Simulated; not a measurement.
# Formation energy and levels of the substitutional impurity Be_Ga in GaBO3 (R-3c), part 2 of 2

Aim: at which Fermi levels does Be_Ga in GaBO3 (R-3c) change its charge? The model is a cell of 80 host atoms with 1 Ga taken out and 1 Be put in.

Place-levels on PBEsol runs: charge-transition levels and formation energies with image-charge correction and potential alignment at the atomic sites.

So far. Step 3 (Placing the levels, PBEsol): Under PBEsol the gap is 4.16 eV, (0/−1) 0.54 eV.

### Step 3. Placing the levels, PBEsol (continued)

Chemical potentials of the elements' reference phases, run alike. Formation energies (elemental references), with the Fermi level at the valence top and at the conduction bottom (gap 4.16 eV):

```csv
charge,at valence top (eV),at conduction bottom (eV),correction included (eV)
0,1.70,1.70,0.01
−1,2.24,-1.91,0.46
```

```json
{"Fermi level (eV)": "0.00", "lowest formation energy (eV)": "1.70"}
{"Fermi level (eV)": "0.38", "lowest formation energy (eV)": "1.70"}
{"Fermi level (eV)": "0.75", "lowest formation energy (eV)": "1.49"}
{"Fermi level (eV)": "1.13", "lowest formation energy (eV)": "1.11"}
{"Fermi level (eV)": "1.51", "lowest formation energy (eV)": "0.73"}
{"Fermi level (eV)": "1.89", "lowest formation energy (eV)": "0.35"}
{"Fermi level (eV)": "2.27", "lowest formation energy (eV)": "-0.03"}
{"Fermi level (eV)": "2.65", "lowest formation energy (eV)": "-0.40"}
{"Fermi level (eV)": "3.02", "lowest formation energy (eV)": "-0.78"}
{"Fermi level (eV)": "3.40", "lowest formation energy (eV)": "-1.16"}
{"Fermi level (eV)": "3.78", "lowest formation energy (eV)": "-1.54"}
{"Fermi level (eV)": "4.16", "lowest formation energy (eV)": "-1.91"}
```

### Step 4. place-levels, LDA

LDA on the same structure is run to see how far the result rests on the functional, though not on the errors that semilocal functionals share.

File qm1.lda/input.yaml:

```yaml
crystal:
  checkpoint: "../qm1.relax.run"
  host: checkpoint
total_charge: -1
basis:
  ecutwfc: 420
  xc_grid: 2
hamiltonian:
  xc: lda
kpoints:
  mp_grid: { grid: [1, 1, 1] }
scf:
  occupations: { method: fermi_dirac, width: 0.01 }
  max_iter: 80
output:
  forces: true
  eigenvalues: true
  charged_corrections:
    epsilon: [3.9, 3.9, 3.48]
    static_epsilon: [10.39, 10.39, 11.08]
    defect_position: [0.5, 0.5, 0.5]
checkpoint:
  write: "../qm1.lda.run"
  compress: false
  write_wavefunctions: false
  write_every: 100000
```

Run time: 7.6 s. Hardware: 4 threads of Arm Neoverse V2, shared host; peak memory 1 GiB.

File levels.lda.yaml:

```yaml
host:
  run: host.lda.run
states: [qm1.lda.run, q0_M1.lda.run]
geometry_from:
  qm1.lda.run: qm1.relax.run
  q0_M1.lda.run: q0_M1.relax_smeared.run
  host.lda.run: host.relax.run
chemical_potentials:
  Ga:
    energy: -3706.979662
    dataset: "<sha256 of the dataset>"
  Be:
    energy: -88.236879
    dataset: <sha256 of the dataset>
```

The run is started by

```
$ dft place-levels levels.lda.yaml -- --threads 4 --pin off --max-ram 6594MiB
```

Numbers of over 12 decimals in the logs are rounded to 6 here.

The program printed:

```text
(0/-1) 0.559 eV above the valence edge, 3.590 eV under the conduction edge
formation energy of charge 0: +1.836 eV with the Fermi level at the valence edge
formation energy of charge -1: +2.396 eV with the Fermi level at the valence edge
  edges by lda of host.levels_from (<dir>), its mesh sampled to repeats of 9.17 Å (the valence edge -0.000 eV and the conduction edge -0.000 eV from those of the host's own run), gap 4.149 eV; the host is sampled to repeats of 9.17 Å
[... the lines on each state left out ...]
```

The job ended after 4.8 s (4 threads).

Under LDA the gap is 4.15 eV, (0/−1) 0.56 eV; the stage before (PBEsol) gave a gap of 4.16 eV and levels within 0.02 eV of these.

### Step 5. What a wrong or other choice does

The levels are placed again with one choice changed, to see how much they rest on it.

levels.try0.yaml is levels.point.yaml with these lines changed:

```diff
+epsilon: [3.9, 3.9, 3.48]
+static_epsilon: [3.9, 3.9, 3.48]
```

The run is started by

```
$ dft place-levels levels.try0.yaml -- --threads 4 --pin off --max-ram 6594MiB
```

The program printed:

```text
(0/-1) 0.758 eV above the valence edge, 3.397 eV under the conduction edge
formation energy of charge 0: +1.691 eV with the Fermi level at the valence edge
formation energy of charge -1: +2.449 eV with the Fermi level at the valence edge
[...]
[... the lines on each state left out ...]
```

The job ended after 0.33 s (4 threads of Arm Neoverse V2, shared host).

The change: the electronic dielectric constant for relaxed ions.

Levels in eV above the valence top; the changed ones are not the defect's:

```csv
,gap (eV),(0/−1)
changed,4.16,0.76
as set up,4.16,0.54
```

The largest shift is 0.22 eV.

### Step 6. What a wrong or other choice does

The levels are placed again with one choice changed, to see how much they rest on it.

levels.try1.yaml is levels.point.yaml with these lines changed:

```diff
+epsilon: 4.99
+static_epsilon: 14.12
```

The run is started by

```
$ dft place-levels levels.try1.yaml -- --threads 4 --pin off --max-ram 6594MiB
```

The program printed:

```text
(0/-1) 0.514 eV above the valence edge, 3.641 eV under the conduction edge
formation energy of charge 0: +1.691 eV with the Fermi level at the valence edge
formation energy of charge -1: +2.206 eV with the Fermi level at the valence edge
[...]
[... the lines on each state left out ...]
```

The job ended after 0.33 s (4 threads of Arm Neoverse V2, shared host).

The change: single dielectric constants in place of the tensors, a third over their means.

Levels in eV above the valence top; the changed ones are not the defect's:

```csv
,gap (eV),(0/−1)
changed,4.16,0.51
as set up,4.16,0.54
```

The largest shift is 0.03 eV.

### Step 7. The ladder

Levels between neighbouring charges, in eV above each run's own valence top:

```csv
,gap (eV),(0/−1),CPU time a state at this stage (restarts are quicker than cold starts)
"PBEsol, zone centre alone",4.16,0.54,49 s
"LDA on PBEsol structures, zone centre alone",4.15,0.56,63 s
```

### Step 8. Results

```
gap of the host                                                             : 4.16 eV (PBEsol)
level (0/minus 1)                                                           : 0.54 eV above the valence top
lowest of the charges placed, just above the valence top (0.02 eV)          : 0
lowest of the charges placed, just below the conduction bottom (0.02 eV)    : −1
lowest formation energy at mid-gap of the charges run, elemental references : 0.16 eV
```

In words: Of the charges placed (−1 and 0), the lowest changes at 0.54 eV (0/−1) above the valence top, in a gap of 4.16 eV. Charges above 0 and below −1 were not placed, so these runs say nothing of levels that involve them. States placed: 0 at 1 μB; −1 at 0 μB. Other spin states or structures, where not listed, weren't placed. Be is taken at its element; compounds, which aren't counted here, bound the chemical potentials and would shift these formation energies. What this leaves open: sampling at the zone centre alone can move energies of charged and open-shell states by tenths of an eV or more in cells of this size; PBEsol makes the gap too small and tends to spread out bound carriers; where a gas molecule sets a chemical potential or the host's formation energy, its binding is uncorrected.

[Logs are printed without paths, hosts, clocks, repeated set-up lines and the standing remarks that a program may print on its own settings, such as how far it seeks lower states.]

[Hosts, paths, dates, database ids (printed as entryN), source tags and the programs' standing remarks are cut or masked in the printed files.]

[Where a table of states has a column of steps, it counts the stored structures, which are thinned; the runs took as many ionic steps or more.]

[A defect's name tells the site on which it was built; relaxed atoms can leave that site.]

[For some hosts the program warned that the k-mesh of the response run may be too coarse for force constants and the static dielectric constant; such warnings are not shown here.]
